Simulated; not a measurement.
# NbPO5 (P4/nmm): V_O (site 2), q = +2

Aim: the structure, spin and electronic states of V_O (site 2) in NbPO5 (P4/nmm) with charge +2. The model is a cell of 56 host atoms with 1 O taken out.

Calculated with an electronic-structure code; plane-wave PAW DFT, PBEsol; relaxation and single points of a defect supercell at fixed charge in a uniform background.

Report form: the programs' logs are mostly left out.

**1. Starting point**

The cell holds 55 atoms: 8 Nb, 8 P and 39 O. Cell: a = 9.119 Å, b = 9.119 Å, c = 8.146 Å, α = 90.0°, β = 90.0°, γ = 90.0°. It derives from NbPO5 (space group P4/nmm). Nearest the centre at fractional (0.250, 0.250, 0.606): Nb3 at 1.77 Å, Nb31 at 2.30 Å, O19 at 2.82 Å, O9 at 2.82 Å, O17 at 2.82 Å, O11 at 2.82 Å, O46 at 2.84 Å, O37 at 2.84 Å. The cell carries charge +2.

Structure file:

```xyz
55
Lattice="6.4483 6.4483 0.0000 -6.4483 6.4483 0.0000 0.0000 0.0000 8.1461" Properties=species:S:1:pos:R:3 pbc="T T T"
Nb   -3.2242    6.4483    0.9018
Nb    3.2242    6.4483    0.9018
Nb    0.0000    3.2242    3.1712
Nb    0.0000    9.6725    3.1712
P     0.0000    0.0000    2.0365
P     0.0000    6.4483    2.0365
P    -3.2242    3.2242    2.0365
P     3.2242    3.2242    2.0365
O     0.0000    5.1904    2.9175
O     0.0000   11.6387    2.9175
O     0.0000    1.2580    2.9175
O     0.0000    7.7063    2.9175
O     0.0000    3.2242    0.8671
O     0.0000    9.6725    0.8671
O    -3.2242    6.4483    3.2059
O     3.2242    6.4483    3.2059
O    -1.9662    3.2242    2.9175
O    -1.9662    9.6725    2.9175
O     1.9662    3.2242    2.9175
O     1.9662    9.6725    2.9175
O    -5.1904    6.4483    1.1555
O     1.2580    6.4483    1.1555
O    -3.2242    8.4145    1.1555
O     3.2242    8.4145    1.1555
O    -3.2242    4.4821    1.1555
O     3.2242    4.4821    1.1555
O    -1.2580    6.4483    1.1555
O     5.1904    6.4483    1.1555
Nb   -3.2242    6.4483    4.9749
Nb    3.2242    6.4483    4.9749
Nb    0.0000    3.2242    7.2443
Nb    0.0000    9.6725    7.2443
P     0.0000    0.0000    6.1096
P     0.0000    6.4483    6.1096
P    -3.2242    3.2242    6.1096
P     3.2242    3.2242    6.1096
O     0.0000    5.1904    6.9906
O     0.0000   11.6387    6.9906
O     0.0000    1.2580    6.9906
O     0.0000    7.7063    6.9906
O     0.0000    9.6725    4.9402
O    -3.2242    6.4483    7.2789
O     3.2242    6.4483    7.2789
O    -1.9662    3.2242    6.9906
O    -1.9662    9.6725    6.9906
O     1.9662    3.2242    6.9906
O     1.9662    9.6725    6.9906
O    -5.1904    6.4483    5.2285
O     1.2580    6.4483    5.2285
O    -3.2242    8.4145    5.2285
O     3.2242    8.4145    5.2285
O    -3.2242    4.4821    5.2285
O     3.2242    4.4821    5.2285
O    -1.2580    6.4483    5.2285
O     5.1904    6.4483    5.2285
```

The host's dielectric constants go in as inputs: (4.22, 4.22, 4.06) for the electrons alone, (14.19, 14.19, 7.81) with the ions, computed on the host (DFPT, PBEsol).

The cell's shortest repeat is 8.1 Å.

**2. Relaxing the atoms, PBEsol**

Each atom starts 0.03 Å or so off its site in a random direction: a symmetric start keeps its symmetry, and would miss off-centre moves and Jahn–Teller distortions. Forces are taken at one point at (¼, ¼, ¼). The cell holds 2 electrons fewer than the neutral one, with a uniform background that keeps it neutral on the whole.

qp2.relax/input.yaml

```yaml
crystal:
  lattice:
    - [6.44834436, 6.44834436, 0.0]
    - [-6.44834436, 6.44834436, 0.0]
    - [0.0, 0.0, 4.07303905]
  atoms:
    - { symbol: Nb, position: [0.25, 0.75, 0.22141392] }
    - { symbol: Nb, position: [0.75, 0.25, 0.22141392] }
    - { symbol: Nb, position: [0.25, 0.25, 0.77858608] }
    - { symbol: Nb, position: [0.75, 0.75, 0.77858608] }
    - { symbol: P, position: [0.0, 0.0, 0.5] }
    - { symbol: P, position: [0.5, 0.5, 0.5] }
    - { symbol: P, position: [0.0, 0.5, 0.5] }
    - { symbol: P, position: [0.5, 0.0, 0.5] }
[... 16 atom lines left out ...]
    - { symbol: O, position: [0.09754184, 0.59754184, 0.28369535] }
    - { symbol: O, position: [0.59754184, 0.09754184, 0.28369535] }
    - { symbol: O, position: [0.40245816, 0.59754184, 0.28369535] }
    - { symbol: O, position: [0.90245816, 0.09754184, 0.28369535] }
  supercell: [1, 1, 2]
  defects: [{ vacancy: 40 }]
total_charge: 2
basis:
  ecutwfc: 420
  xc_grid: 2
hamiltonian:
  xc: pbesol
kpoints:
  mp_grid: { grid: [1, 1, 1], shift: [0.25, 0.25, 0.25] }
scf:
  occupations: { method: fixed }
  max_iter: 80
output:
  forces: true
  charged_corrections: { epsilon: [4.22, 4.22, 4.06], static_epsilon: [14.19, 14.19, 7.81] }
relax:
  f_tol: 0.02
  max_steps: 80
  random_displacement: { amplitude: 0.03, seed: 8714 }
checkpoint:
  write: "../qp2.relax.run"
  compress: false
  write_wavefunctions: true
  write_every: 100000
```

Command:

```sh
$ dft run input.yaml --threads 2 --pin off --max-ram 3768MiB --backend cpu --events-out ev --progress --plain --runs-dir out
```

The job ended after 2.4 min (2 threads of Arm Neoverse V2, shared host; peak memory 1.2 GiB; 4.7 min of CPU time).

Step by step:

```
step  energy less that of the first step (eV)  largest force component (eV/Å)
   1                                   0.0000                          5.4098
   2                                  -1.8942                          2.9032
   3                                  -2.4996                          0.6064
   4                                  -2.5826                          0.8707
   5                                  -2.5896                          0.3739
   6                                  -2.6519                          0.1616
   7                                  -2.6589                          0.0391
   8                                  -2.6583                          0.0517
   9                                  -2.6593                          0.0330
  10                                  -2.6593                          0.0126
```

Relaxation step 8 was tried and not accepted.

The atoms that moved most (Å, from the sites as typed, ahead of the random displacement, the mean shift of all atoms taken out):

```
atom      dx      dy      dz  length
 Nb3   0.000   0.000  -0.402   0.402
 O44   0.082  -0.001  -0.139   0.161
 O46  -0.082  -0.001  -0.137   0.160
 O37   0.000  -0.070  -0.069   0.098
 O39   0.001   0.066  -0.064   0.092
 O13  -0.001  -0.001   0.077   0.077
 O12   0.000  -0.009   0.075   0.076
 O10   0.000   0.008   0.074   0.074
```

The largest force component ends at 0.0126 eV/Å, within the tolerance of 0.02 eV/Å. The energy fell by 2.66 eV, counted from the randomly displaced start.

Neighbours of the ideal centre at the end:

```
atom  distance (Å)
 Nb3         2.175
Nb31         2.305
 O46         2.679
 O44         2.683
 O37         2.738
 O39         2.746
 O19         2.781
 O17         2.787
  O9         2.807
 O11         2.811
```

**3. Single point on the relaxed structure**

This run also reports how far each state near the gap is spread.

qp2.point/input.yaml

```yaml
crystal:
  checkpoint: "../qp2.relax.run"
  host: checkpoint
total_charge: 2
basis:
  ecutwfc: 420
  xc_grid: 2
hamiltonian:
  xc: pbesol
kpoints:
  mp_grid: { grid: [1, 1, 1], shift: [0.25, 0.25, 0.25] }
scf:
  occupations: { method: fixed }
  max_iter: 80
output:
  forces: true
  eigenvalues: true
  charged_corrections:
    epsilon: [4.22, 4.22, 4.06]
    static_epsilon: [14.19, 14.19, 7.81]
    defect_position: [0.25, 0.25, 0.599823]
  eigenstates: { localisation: true }
  populations: true
  band_densities: [{ bands: [v1, v1] }, { bands: [c1, c1] }]
  write_density: true
  write_potential: true
  volumetric_format: npy
  elf: true
checkpoint:
  read: "../qp2.relax.run"
  write: "../qp2.point.run"
  compress: false
  write_wavefunctions: false
  write_every: 100000
```

Elapsed: 16 s, on 2 threads; peak memory 1.1 GiB; 30 s of CPU time.

States next to the filling edge at the first k-point, on the run's own zero (eigenstates.tsv). The participation number counts the atoms that a state is spread over, of 55; bands count from 0.

```
spin  band  energy (eV)  occupation  participation  largest share on  share
both   182        5.178        2.00           28.1               O41   0.07
both   183        5.222        2.00           28.4               O14   0.07
both   184        5.258        2.00           23.4               O50   0.06
both   185        5.346        2.00           28.2               O20   0.05
both   186        5.371        2.00           29.0               O47   0.05
both   187        5.484        2.00           21.5               O43   0.07
both   188        7.868        0.00            4.3               Nb3   0.42
both   189        7.875        0.00            4.1               Nb3   0.44
both   190        8.637        0.00            5.4               Nb3   0.31
both   191        8.730        0.00            6.4              Nb31   0.32
both   192        8.817        0.00            5.9               Nb3   0.34
```

Under PBEsol at one point at (¼, ¼, ¼), the highest filled state is spread over 21 of 55 atoms, and the lowest empty one, 2.38 eV above it, is spread over 4 of 55 atoms.

Löwdin populations of the atoms near the centre, and their excess over far atoms of the same element, which can also hold differences between inequivalent host sites (the log counts sites from 0):

```
atom  distance from the centre (Å)  electrons  excess
 Nb3                          2.18     11.336  -0.069
Nb31                          2.30     11.353  -0.052
 O46                          2.68      6.633   0.013
 O44                          2.68      6.633   0.013
 O37                          2.74      6.631   0.012
 O39                          2.75      6.631   0.011
 O19                          2.78      6.642   0.023
 O17                          2.79      6.642   0.023
```

Smooth density of the highest filled band in the ab plane at fractional z = 0.606, through the centre, with atoms of Nb and O within 0.45 Å of it.

Values in Å⁻³, 13 rows by 16 columns, each cell a mean:
```
0.02 0.11 0.02 0.00 0.00 0.01 0.02 0.00 0.00 0.00 0.00 0.00 0.00 0.00 0.00 0.00
0.01 0.07 0.01 0.00 0.00 0.00 0.01 0.00 0.00 0.00 0.00 0.00 0.00 0.00 0.00 0.00
0.00 0.00 0.00 0.00 0.00 0.00 0.00 0.00 0.00 0.00 0.00 0.00 0.00 0.00 0.00 0.00
0.00 0.00 0.00 0.00 0.00 0.00 0.00 0.00 0.00 0.00 0.00 0.00 0.00 0.00 0.00 0.00
0.00 0.00 0.00 0.00 0.00 0.00 0.02 0.01 0.00 0.00 0.00 0.00 0.00 0.00 0.00 0.00
0.00 0.01 0.01 0.00 0.00 0.01 0.12 0.05 0.00 0.00 0.00 0.00 0.00 0.00 0.00 0.00
0.00 0.00 0.00 0.00 0.00 0.00 0.01 0.00 0.01 0.02 0.00 0.00 0.00 0.00 0.00 0.00
0.00 0.00 0.00 0.00 0.00 0.00 0.00 0.00 0.03 0.14 0.01 0.00 0.00 0.00 0.01 0.01
0.00 0.00 0.00 0.00 0.00 0.00 0.00 0.00 0.01 0.01 0.00 0.00 0.00 0.00 0.01 0.01
0.00 0.00 0.00 0.00 0.00 0.00 0.00 0.00 0.00 0.00 0.00 0.00 0.00 0.00 0.00 0.00
0.00 0.00 0.00 0.00 0.00 0.00 0.00 0.00 0.00 0.00 0.00 0.00 0.00 0.00 0.00 0.00
0.00 0.00 0.00 0.00 0.00 0.00 0.00 0.00 0.00 0.01 0.00 0.00 0.00 0.00 0.10 0.07
0.00 0.00 0.00 0.00 0.00 0.00 0.00 0.00 0.00 0.00 0.00 0.00 0.00 0.00 0.04 0.02
```
Columns run along a (9.1 Å), rows up along b (9.1 Å). Atoms in or near the plane, at fractional coordinates: Nb at (0.25, 0.75), Nb at (0.75, 0.25), O at (0.75, 0.75), O at (0.10, 0.90), O at (0.60, 0.40), O at (0.40, 0.90), O at (0.90, 0.41), O at (0.09, 0.60), O at (0.60, 0.10), O at (0.40, 0.60), O at (0.90, 0.10).

Smooth density of the lowest empty band in the ab plane at fractional z = 0.606, through the centre, with atoms of Nb and O within 0.45 Å of it.

Ten steps, logarithmic in the rise over the least value, from '0' (0.00 × 1e-3 Å⁻³) to '9' (3.56 × 1e-3 Å⁻³), each cell a mean:
```
14775310034200111000011110
26997432056321100000000011
36875554134542100000000001
36763477311321000000000001
24677687543100000001100001
13579877885310000001200000
01357677886531000000000000
12111686467641000000000000
34421465247741000000000001
34453134479620000000000001
11453013589841100000001111
01232111345422100110002210
11222222111212433432013420
21112344321224887754204433
20002455542215996776521564
00001356654214773579721342
01222256765322443368765200
02345435665421235787787521
02356643454321025777766542
01356653123222222358853564
12335554101123453047765796
24333443100123454225668897
24432221000111035212456664
12210000012110123101233321
```
Columns run along a (9.1 Å), rows up along b (9.1 Å). Atoms in or near the plane, at fractional coordinates: Nb at (0.25, 0.75), Nb at (0.75, 0.25), O at (0.75, 0.75), O at (0.10, 0.90), O at (0.60, 0.40), O at (0.40, 0.90), O at (0.90, 0.41), O at (0.09, 0.60), O at (0.60, 0.10), O at (0.40, 0.60), O at (0.90, 0.10).

Electrostatic potential energy in the ab plane at fractional z = 0.606, through the centre, with atoms of Nb and O within 0.45 Å of it. With pseudopotentials it is smooth inside the atoms' cores, unlike the true potential.

Ten even steps from '0' (-52 eV) to '9' (13 eV), each cell a mean:
```
88679999987788999999999999
95337999953379999999999999
95336888842379999999999999
98667545675699999999999999
99985100378999999964589999
99983000168999999831269999
99984000168999999952379999
99876322578899999987799999
96347777754589999999999999
84237999842379999999999999
86458999964589999999999999
88999999998888999999999998
89999999999998877999998678
99999999999998533799984237
99999999999999523788884237
99999999999999866754567679
99999999999999998510037899
99999999999999997300016899
99999999999999998400016899
99999999999999987632257789
99999999999999744777785348
99999999999999522699984236
99999999999998644899997558
89999999999988889999999998
```
Columns run along a (9.1 Å; values clipped at the 3rd and 97th percentile), rows up along b (9.1 Å). Atoms in or near the plane, at fractional coordinates: Nb at (0.25, 0.75), Nb at (0.75, 0.25), O at (0.75, 0.75), O at (0.10, 0.90), O at (0.60, 0.40), O at (0.40, 0.90), O at (0.90, 0.41), O at (0.09, 0.60), O at (0.60, 0.10), O at (0.40, 0.60), O at (0.90, 0.10).

**4. One more run at this charge**

The first relaxation is repeated from undisplaced atoms, with a change in its input.

qp2.try0/input.yaml

```yaml
crystal:
  lattice:
    - [6.44834436, 6.44834436, 0.0]
    - [-6.44834436, 6.44834436, 0.0]
    - [0.0, 0.0, 4.07303905]
  atoms:
    - { symbol: Nb, position: [0.25, 0.75, 0.22141392] }
    - { symbol: Nb, position: [0.75, 0.25, 0.22141392] }
    - { symbol: Nb, position: [0.25, 0.25, 0.77858608] }
    - { symbol: Nb, position: [0.75, 0.75, 0.77858608] }
    - { symbol: P, position: [0.0, 0.0, 0.5] }
    - { symbol: P, position: [0.5, 0.5, 0.5] }
    - { symbol: P, position: [0.0, 0.5, 0.5] }
    - { symbol: P, position: [0.5, 0.0, 0.5] }
[... 16 atom lines left out ...]
    - { symbol: O, position: [0.09754184, 0.59754184, 0.28369535] }
    - { symbol: O, position: [0.59754184, 0.09754184, 0.28369535] }
    - { symbol: O, position: [0.40245816, 0.59754184, 0.28369535] }
    - { symbol: O, position: [0.90245816, 0.09754184, 0.28369535] }
  supercell: [1, 1, 2]
  defects: [{ vacancy: 40 }]
total_charge: 2
basis:
  ecutwfc: 420
  xc_grid: 2
hamiltonian:
  xc: pbesol
kpoints:
  mp_grid: { grid: [1, 1, 1], shift: [0.25, 0.25, 0.25] }
scf:
  occupations: { method: fermi_dirac, width: 0.01 }
  max_iter: 80
output:
  forces: true
  charged_corrections:
    epsilon: [4.22, 4.22, 4.06]
    static_epsilon: [14.19, 14.19, 7.81]
    defect_position: [0.25, 0.25, 0.599823]
relax:
  f_tol: 0.02
  max_steps: 40
  escape_saddle: false
```

Wall time 2.6 min (2 threads); peak memory 1.1 GiB; 5.1 min of CPU time.

The change under test: symmetric start. Keys that steer the run, such as step limits, occupations and the start, can differ too, as the input shows.

Relaxation path:

```
step  energy less that of the first step (eV)  largest force component (eV/Å)
   1                                   0.0000                          5.2470
   2                                  -1.5716                          2.4651
   3                                  -1.9970                          2.2039
   4                                  -2.1751                          0.5962
   5                                  -2.1071                          0.5257
   6                                  -2.2231                          0.1023
   7                                  -2.2233                          0.1178
   8                                  -2.2244                          0.0589
   9                                  -2.2259                          0.0346
  10                                  -2.2262                          0.0219
  11                                  -2.2263                          0.0167
```

Relaxation step 5 was tried and not accepted.

Forces are held to the 2 operations that the run works with; a distortion that breaks them can't arise in this run.

The atoms that moved most (Å):

```
atom      dx      dy      dz  length
 Nb3   0.000  -0.001  -0.402   0.402
 O46  -0.082  -0.001  -0.139   0.161
 O44   0.082  -0.001  -0.139   0.161
 O37   0.000  -0.070  -0.068   0.097
 O39   0.000   0.066  -0.064   0.092
 O12   0.000  -0.009   0.077   0.077
 O13   0.000  -0.001   0.077   0.077
 O10   0.000   0.008   0.074   0.074
```

With the change (symmetric start) the relaxation ends 0.000 eV above the first, level with it.

From the caveats of place-levels on the PBEsol run of this state at one point at (¼, ¼, ¼), each cut to its opening words:

- charge +2: how wide its charge is, is not read beside other atoms or cores, and a band state would take no correction
- charge +2: its alignment with the host at atomic sites is doubtful: the mean over the far sites moves by -0.0737 eV from their farther parts to their nearer, more than [...]
- charge +2: the far atoms show a dipole or second moment of the defect's charge, for which the correction takes or leaves out 0.389 eV: further moments aren't read, and [...]
- charge +2: its displacements don't fall off away from the defect: farther atoms stand 0.025 Å off the host's places

The relaxation ends 40 meV an atom lower, with a largest force component of 0.017 eV/Å.

**5. Outcome**

* charge: +2
* total moment: none, the run has no spin polarisation
* energy gained in the first finished relaxation of this state as set up: 2.66 eV, from the randomly displaced start
* largest displacement from the ideal sites: 0.40 Å
* atoms nearest to the centre: Nb 2.18, Nb 2.30, O 2.68, O 2.68, O 2.74, O 2.75, O 2.78, O 2.79 Å
* correction by place-levels, image charge and alignment (PBEsol): 0.81 eV
* highest filled state at the first k-point: spread over 21 of 55 atoms
* lowest empty state at the first k-point: 2.38 eV above it, spread over 4 of 55 atoms

At charge +2 the cell relaxes by 2.66 eV from its start (a figure that depends in part on that start) in its first finished relaxation; after the last one (PBEsol) atoms stand up to 0.40 Å from the ideal sites; at the first k-point the highest filled state is spread over 21 of 55 atoms and the lowest empty one lies 2.38 eV above it. place-levels (PBEsol) holds charge +2 at 0 μB, and puts (+2/+1) at 1.79 eV above the valence top, with a gap of 3.28 eV. The energy fell by 2.659 eV from the randomly displaced start; against the sites as typed, Nb3 ends farthest off, by 0.40 Å, once the mean shift is taken out. With the change (symmetric start) the relaxation ends 0.000 eV above the first, level with it. Keep in mind: one k-point off the zone centre stands for the whole zone; the images are only 8.1 Å apart; PBEsol makes the gap too small and tends to spread out bound carriers.

[Logs are printed without paths, hosts, clocks, repeated set-up lines and the standing remarks that a program may print on its own settings, such as how far it seeks lower states.]

[Hosts, paths, dates, database ids (printed as entryN), source tags and the programs' standing remarks are cut or masked in the printed files.]

[A defect's name tells the site on which it was built; relaxed atoms can leave that site.]

[For some hosts the program warned that the k-mesh of the response run may be too coarse for force constants and the static dielectric constant; such warnings are not shown here.]
